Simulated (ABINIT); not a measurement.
# How the form of the self-energy moves the gap of RbCl (Pm-3m), part 2 of 3

How much does the gap of RbCl (Pm-3m) depend on the approximation to the self-energy?

ABINIT 10.8.3.22 (patched build); LDA and many-body steps on it, plane waves. Known limits of the many-body steps: not at the basis limit; no spin-orbit coupling; coarse k mesh.

So far. Step 5 (G0W0, Hybertsen-Louie plasmon pole): Against G0W0 in ABINIT (2×2×2 mesh, 54 bands, screening to 122.5 eV, Godby-Needs plasmon pole), the gap moves by +0.232 eV. Step 6 (G0W0, von der Linden-Horsch plasmon pole): Against G0W0 in ABINIT (2×2×2 mesh, 54 bands, screening to 122.5 eV, Godby-Needs plasmon pole), the gap moves by +0.154 eV.

**7. G0W0, Engel-Farid plasmon pole**

Level of this step: G0W0 on LDA, plane waves, norm-conserving pseudopotentials (ABINIT).

Contents of run.abi:

```
acell 3*1.0 Angstrom
rprim 
  3.935970510000 0.000000000000 0.000000000000
  0.000000000000 3.935970510000 0.000000000000
  0.000000000000 0.000000000000 3.935970510000
ntypat 2
znucl 37 17
natom 2
typat 1 2
xred 
  0.000000000000 0.000000000000 0.000000000000
  0.500000000000 0.500000000000 0.500000000000
pp_dirpath "pseudos"
pseudos "Rb.upf, Cl.upf"
ecut 24
ngkpt 2 2 2
nshiftk 1
shiftk 0 0 0
kptopt 1
chksymbreak 0
istwfk *1
occopt 1
irdwfk 1
optdriver 4
nband 54
gwcalctyp 0
ecutsigx 24
symsigma 1
nkptgw 2
kptgw 
  0.5000000000 0.5000000000 0.0000000000
  0.0000000000 0.0000000000 0.0000000000
bdgw 
  6 10
  6 11
ecuteps 4.5
irdscr 1
ppmodel 4
indata_prefix "in"
outdata_prefix "out"
tmpdata_prefix "tmp"
```

Started as:

```bash
$ abinit run.abi > log
```

The log of the run:

```text
.Version 10.8.3.22 of ABINIT. v10.8.2 released Aug 2026.

 Symmetries : space group Pm -3 m (#221); Bravais cP (primitive cubic)
[... echo of the input left out ...]
== DATASET  1 ==================================================================
-   mpi_nproc: 1, omp_nthreads: -1 (-1 if OMP is not activated)

--- !DatasetInfo
iteration_state: {dtset: 1, }
dimensions: {natom: 2, nkpt: 4, mband: 54, nsppol: 1, nspinor: 1, nspden: 1, mpw: 2360, }
cutoff_energies: {ecut:  24.0, pawecutdg:  -1.0, }
[...]
Band     E0 <VxcDFT>   SigX SigC(E0)      Z dSigC/dE  Sig(E)    E-E0       E
[...]
10   5.467  -8.181  -3.334  -3.062   0.863  -0.159  -6.641   1.541   7.008
       11   5.467  -8.181  -3.334  -3.062   0.863  -0.159  -6.641   1.541   7.008

== END DATASET(S) ==============================================================
================================================================================

 -outvars: echo values of variables after computation  --------
           etotal      0.0000000000E+00
            nband          54
             nkpt           4
          spgroup         221
 [... the other variables as echoed above ...]

 Calculation completed.
```

Wall time 3.7 s (1 MPI rank of Arm Neoverse V1, shared host); peak memory 0.13 GiB.

This step gave:

```yaml
g0w0_gap_on_the_points_computed: 7.339 eV
starting_gap_on_the_mesh: 4.523 eV
k_of_the_valence_top: 0.5, 0.5, 0
k_of_the_conduction_bottom: 0, 0, 0
least_direct_g0w0_gap_on_the_computed_points: 7.431 eV
```

Against G0W0 in ABINIT (2×2×2 mesh, 54 bands, screening to 122.5 eV, Godby-Needs plasmon pole), the gap moves by +0.063 eV.

**8. One-shot SEX**

This step: one-shot SEX on LDA, plane waves, norm-conserving pseudopotentials.

Changes to run.abi since step 7:

```diff
@@ -25,3 +25,3 @@
 nband 54
-gwcalctyp 0
+gwcalctyp 6
 ecutsigx 24
@@ -37,3 +37,2 @@
 irdscr 1
-ppmodel 4
 indata_prefix "in"
```

Started as:

```bash
$ abinit run.abi > log
```

The log of the run:

```text
.Version 10.8.3.22 of ABINIT. v10.8.2 released Aug 2026.

 Symmetries : space group Pm -3 m (#221); Bravais cP (primitive cubic)
[... echo of the input left out ...]
== DATASET  1 ==================================================================
-   mpi_nproc: 1, omp_nthreads: -1 (-1 if OMP is not activated)

--- !DatasetInfo
iteration_state: {dtset: 1, }
dimensions: {natom: 2, nkpt: 4, mband: 54, nsppol: 1, nspinor: 1, nspden: 1, mpw: 2360, }
cutoff_energies: {ecut:  24.0, pawecutdg:  -1.0, }
[...]
Band     E0 <VxcDFT>   SigX SigC(E0)      Z dSigC/dE  Sig(E)    E-E0       E
[...]
10   5.467  -8.181  -3.334   1.375   1.000   0.000  -1.960   6.222  11.689
       11   5.467  -8.181  -3.334   1.375   1.000   0.000  -1.960   6.222  11.689

== END DATASET(S) ==============================================================
================================================================================

 -outvars: echo values of variables after computation  --------
           etotal      0.0000000000E+00
            nband          54
             nkpt           4
          spgroup         221
 [... the other variables as echoed above ...]

 Calculation completed.
```

Run time: 2.4 s. Hardware: 1 MPI rank; peak memory 0.11 GiB.

This step gave:

```
quasiparticle gap on the points computed              : 5.448 eV
starting gap on the mesh                              : 4.523 eV
k of the valence top                                  : 0.5, 0.5, 0
k of the conduction bottom                            : 0, 0, 0
least direct quasiparticle gap on the computed points : 5.596 eV
```

Against G0W0 in ABINIT (2×2×2 mesh, 54 bands, screening to 122.5 eV, Godby-Needs plasmon pole), the gap moves by −1.828 eV.

**9. One-shot COHSEX**

This step: one-shot COHSEX on LDA, plane waves, norm-conserving pseudopotentials.

Changes to run.abi since step 8:

```diff
@@ -25,3 +25,3 @@
 nband 54
-gwcalctyp 6
+gwcalctyp 7
 ecutsigx 24
```

Started as:

```bash
$ abinit run.abi > log
```

The log of the run:

```text
.Version 10.8.3.22 of ABINIT. v10.8.2 released Aug 2026.

 Symmetries : space group Pm -3 m (#221); Bravais cP (primitive cubic)
[... echo of the input left out ...]
== DATASET  1 ==================================================================
-   mpi_nproc: 1, omp_nthreads: -1 (-1 if OMP is not activated)

--- !DatasetInfo
iteration_state: {dtset: 1, }
dimensions: {natom: 2, nkpt: 4, mband: 54, nsppol: 1, nspinor: 1, nspden: 1, mpw: 2360, }
cutoff_energies: {ecut:  24.0, pawecutdg:  -1.0, }
[...]
Band     E0 <VxcDFT>   SigX SigC(E0)      Z dSigC/dE  Sig(E)    E-E0       E
[...]
10   5.467  -8.181  -3.334  -4.099   1.000   0.000  -7.434   0.748   6.215
       11   5.467  -8.181  -3.334  -4.099   1.000   0.000  -7.434   0.748   6.215

== END DATASET(S) ==============================================================
================================================================================

 -outvars: echo values of variables after computation  --------
           etotal      0.0000000000E+00
            nband          54
             nkpt           4
          spgroup         221
 [... the other variables as echoed above ...]

 Calculation completed.
```

Wall time 2.4 s (1 MPI rank); peak memory 0.11 GiB.

Numbers from this step:

- quasiparticle gap on the points computed: 8.74 eV
- starting gap on the mesh: 4.523 eV
- k of the valence top: 0.5, 0.5, 0
- k of the conduction bottom: 0, 0, 0
- least direct quasiparticle gap on the computed points: 8.816 eV

Against G0W0 in ABINIT (2×2×2 mesh, 54 bands, screening to 122.5 eV, Godby-Needs plasmon pole), the gap moves by +1.464 eV.

**10. One-shot Hartree-Fock**

This step: one-shot Hartree-Fock on LDA, plane waves, norm-conserving pseudopotentials.

Changes to run.abi since step 9:

```diff
@@ -24,4 +24,4 @@
 optdriver 4
-nband 54
-gwcalctyp 7
+nband 12
+gwcalctyp 5
 ecutsigx 24
@@ -35,4 +35,4 @@
   6 11
-ecuteps 4.5
-irdscr 1
+ixc_sigma 40
+fftgw 31
 indata_prefix "in"
```

Started as:

```bash
$ abinit run.abi > log
```

The log of the run:

```text
.Version 10.8.3.22 of ABINIT. v10.8.2 released Aug 2026.

 Symmetries : space group Pm -3 m (#221); Bravais cP (primitive cubic)
[... echo of the input left out ...]
== DATASET  1 ==================================================================
-   mpi_nproc: 1, omp_nthreads: -1 (-1 if OMP is not activated)

--- !DatasetInfo
iteration_state: {dtset: 1, }
dimensions: {natom: 2, nkpt: 4, mband: 12, nsppol: 1, nspinor: 1, nspden: 1, mpw: 2360, }
cutoff_energies: {ecut:  24.0, pawecutdg:  -1.0, }
[...]
Band     E0 <VxcDFT>   SigX SigC(E0)      Z dSigC/dE  Sig(E)    E-E0       E
[...]
10   5.467  -8.181  -3.334   0.000   1.000   0.000  -3.334   4.847  10.314
       11   5.467  -8.181  -3.334   0.000   1.000   0.000  -3.334   4.847  10.314

== END DATASET(S) ==============================================================
================================================================================

 -outvars: echo values of variables after computation  --------
           etotal      0.0000000000E+00
            nband          12
             nkpt           4
          spgroup         221
 [... the other variables as echoed above ...]

 Calculation completed.
```

The job ended after 2.3 s (1 MPI rank; peak memory 0.11 GiB).

Numbers from this step:

```yaml
quasiparticle_gap_on_the_points_computed: 13.74 eV
starting_gap_on_the_mesh: 4.523 eV
k_of_the_valence_top: 0.5, 0.5, 0
k_of_the_conduction_bottom: 0, 0, 0
least_direct_quasiparticle_gap_on_the_computed_points: 13.81 eV
```

Against G0W0 in ABINIT (2×2×2 mesh, 54 bands, screening to 122.5 eV, Godby-Needs plasmon pole), the gap moves by +6.468 eV.

**11. Screening, 2×2×2 mesh, 54 bands, screening to 122.5 eV**

This step: RPA screening on LDA, plane waves, norm-conserving pseudopotentials.

Changes to run.abi since step 10:

```diff
@@ -23,16 +23,14 @@
 irdwfk 1
-optdriver 4
-nband 12
-gwcalctyp 5
-ecutsigx 24
-symsigma 1
-nkptgw 2
-kptgw 
-  0.5000000000 0.5000000000 0.0000000000
-  0.0000000000 0.0000000000 0.0000000000
-bdgw 
-  6 10
-  6 11
-ixc_sigma 40
-fftgw 31
+optdriver 3
+nband 54
+ecuteps 4.5
+inclvkb 2
+awtr 1
+symchi 1
+gwcalctyp 2
+nfreqre 16
+freqremax 40 eV
+nfreqim 8
+spmeth 1
+nomegasf 120
 indata_prefix "in"
```

Started as:

```bash
$ abinit run.abi > log
```

The log of the run:

```text
.Version 10.8.3.22 of ABINIT. v10.8.2 released Aug 2026.

 Symmetries : space group Pm -3 m (#221); Bravais cP (primitive cubic)
[... echo of the input left out ...]
== DATASET  1 ==================================================================
-   mpi_nproc: 1, omp_nthreads: -1 (-1 if OMP is not activated)

--- !DatasetInfo
iteration_state: {dtset: 1, }
dimensions: {natom: 2, nkpt: 4, mband: 54, nsppol: 1, nspinor: 1, nspden: 1, mpw: 2360, }
cutoff_energies: {ecut:  24.0, pawecutdg:  -1.0, }
electrons: {nelect:   1.60000000E+01, charge:   0.00000000E+00, occopt:   1.00000000E+00, tsmear:   1.00000000E-02, }

 SCREENING: Calculation of the susceptibility and dielectric matrices

 Based on a program developped by R.W. Godby, V. Olevano, G. Onida, and L. Reining.
 Incorporated in ABINIT by V. Olevano, G.-M. Rignanese, and M. Torrent.
.Using double precision arithmetic ; gwpc =  8

[... cell and pseudopotentials left out ...]
--------------------------------------------------------------------------------

 ==== K-mesh for the wavefunctions ====
 Number of points in the irreducible wedge :     4
[... list of points left out ...]
 Together with 48 symmetry operations and time-reversal symmetry
 yields     8 points in the full Brillouin Zone.

 ==== Q-mesh for the screening function ====
 Number of points in the irreducible wedge :     4
[... list of points left out ...]
 Together with 48 symmetry operations and time-reversal symmetry
 yields     8 points in the full Brillouin Zone.

 setmesh: FFT mesh size selected  =    24x   24x   24
          total number of points  =        13824

 vcoul_init : cutoff-mode = AUXILIARY_FUNCTION
 q-points for optical limit:   1
     1)      0.000010    0.000020    0.000030

- screening: taking advantage of time-reversal symmetry
- Maximum band index for partially occupied states nbvw = 8
- Remaining bands to be divided among processors   nbcw = 46
- Number of bands treated by each node ~46

 Number of electrons calculated from density =   16.0000; Expected =   16.0000
 average of density, n =  0.038884
 r_s =    1.8311
 omega_plasma =   19.0213 [eV]

 calculating chi0 at frequencies [eV] :
  1    0.000000E+00    0.000000E+00
  2    2.666667E+00    0.000000E+00
  3    5.333333E+00    0.000000E+00
[...]
23    0.000000E+00    4.844387E+01
 24    0.000000E+00    6.820949E+01

--------------------------------------------------------------------------------
  q-point number  1        q = ( 0.000000, 0.000000, 0.000000) [r.l.u.]
--------------------------------------------------------------------------------
[... chi0 elements left out ...]
  [... further frequencies ...]

 No. of calculated frequencies >  15, stop printing
 For q-point:  0.000010 0.000020 0.000030
  dielectric constant =   3.0941
  dielectric constant without local fields =   3.5855

  Average fulfillment of the sum rule on Im[epsilon] for q-point    1 :     63.49  [%]
[... wings left out ...]
  q-point number  2        q = ( 0.500000, 0.000000, 0.000000) [r.l.u.]
--------------------------------------------------------------------------------
[... chi0 elements left out ...]
  [... further frequencies ...]

 No. of calculated frequencies >  15, stop printing
  Average fulfillment of the sum rule on Im[epsilon] for q-point    2 :     73.98  [%]

 [... 2 further q-points ...]
```

It took 6.3 s on 1 MPI rank; peak memory 0.19 GiB.

This step gave:

| Property | Result |
| --- | --- |
| ε∞ with local fields, on this mesh, along the program's q direction | 3.094 |
| the same without local fields | 3.586 |
| plasma frequency | 19.02 eV |
| plane waves in the screening matrix | 179 |

**12. G0W0, contour deformation**

This step: G0W0 on LDA, plane waves, norm-conserving pseudopotentials.

Changes to run.abi since step 11:

```diff
@@ -23,14 +23,16 @@
 irdwfk 1
-optdriver 3
+optdriver 4
 nband 54
+gwcalctyp 2
+ecutsigx 24
+symsigma 1
+nkptgw 2
+kptgw 
+  0.5000000000 0.5000000000 0.0000000000
+  0.0000000000 0.0000000000 0.0000000000
+bdgw 
+  6 10
+  6 11
 ecuteps 4.5
-inclvkb 2
-awtr 1
-symchi 1
-gwcalctyp 2
-nfreqre 16
-freqremax 40 eV
-nfreqim 8
-spmeth 1
-nomegasf 120
+irdscr 1
 indata_prefix "in"
```

Started as:

```bash
$ abinit run.abi > log
```

The log of the run:

```text
.Version 10.8.3.22 of ABINIT. v10.8.2 released Aug 2026.

 Symmetries : space group Pm -3 m (#221); Bravais cP (primitive cubic)
[... echo of the input left out ...]
== DATASET  1 ==================================================================
-   mpi_nproc: 1, omp_nthreads: -1 (-1 if OMP is not activated)

--- !DatasetInfo
iteration_state: {dtset: 1, }
dimensions: {natom: 2, nkpt: 4, mband: 54, nsppol: 1, nspinor: 1, nspden: 1, mpw: 2360, }
cutoff_energies: {ecut:  24.0, pawecutdg:  -1.0, }
[...]
Band     E0 <VxcDFT>   SigX SigC(E0)      Z dSigC/dE  Sig(E)    E-E0       E
[...]
11   5.467  -8.181  -3.334  -2.993   0.832  -0.201  -6.638   1.544   7.011
       11   0.000   0.000   0.000   0.000   0.000   0.000   0.000   0.000   0.000

== END DATASET(S) ==============================================================
================================================================================

 -outvars: echo values of variables after computation  --------
           etotal      0.0000000000E+00
            nband          54
             nkpt           4
          spgroup         221
 [... the other variables as echoed above ...]

 Calculation completed.
```

The job ended after 5.2 s (1 MPI rank; peak memory 0.18 GiB).

This step gave:

- G0W0 gap on the points computed: 7.182 eV
- starting gap on the mesh: 4.523 eV
- k of the valence top: 0.5, 0.5, 0
- k of the conduction bottom: 0, 0, 0
- least direct G0W0 gap on the computed points: 7.274 eV

Against G0W0 in ABINIT (2×2×2 mesh, 54 bands, screening to 122.5 eV, Godby-Needs plasmon pole), the gap moves by −0.094 eV.

(Part 2 of 3 ends here.)

[Paths, hosts, dates, memory and timing lines, banners, echoed tables and standing remarks are left out of the program output.]

[Logs are printed without paths, hosts, clocks, repeated set-up lines and the standing remarks that a program may print on its own settings, such as how far it seeks lower states.]

[Runs of the session that timed out or met a known fault of the program may be left out.]

[Hosts, paths, dates, database ids (printed as entryN), source tags and the programs' standing remarks are cut or masked in the printed files.]

[G0W0 gaps are taken among the corrected bands and points alone; a level outside them can change the order at an edge.]

[Where the unnamed code stands beside ABINIT at settings called matched, ABINIT's density can come from a denser mesh and the files from another edition; pairs whose starting gaps differed by over 0.03 eV were left out, so agreement reads better than it is.]
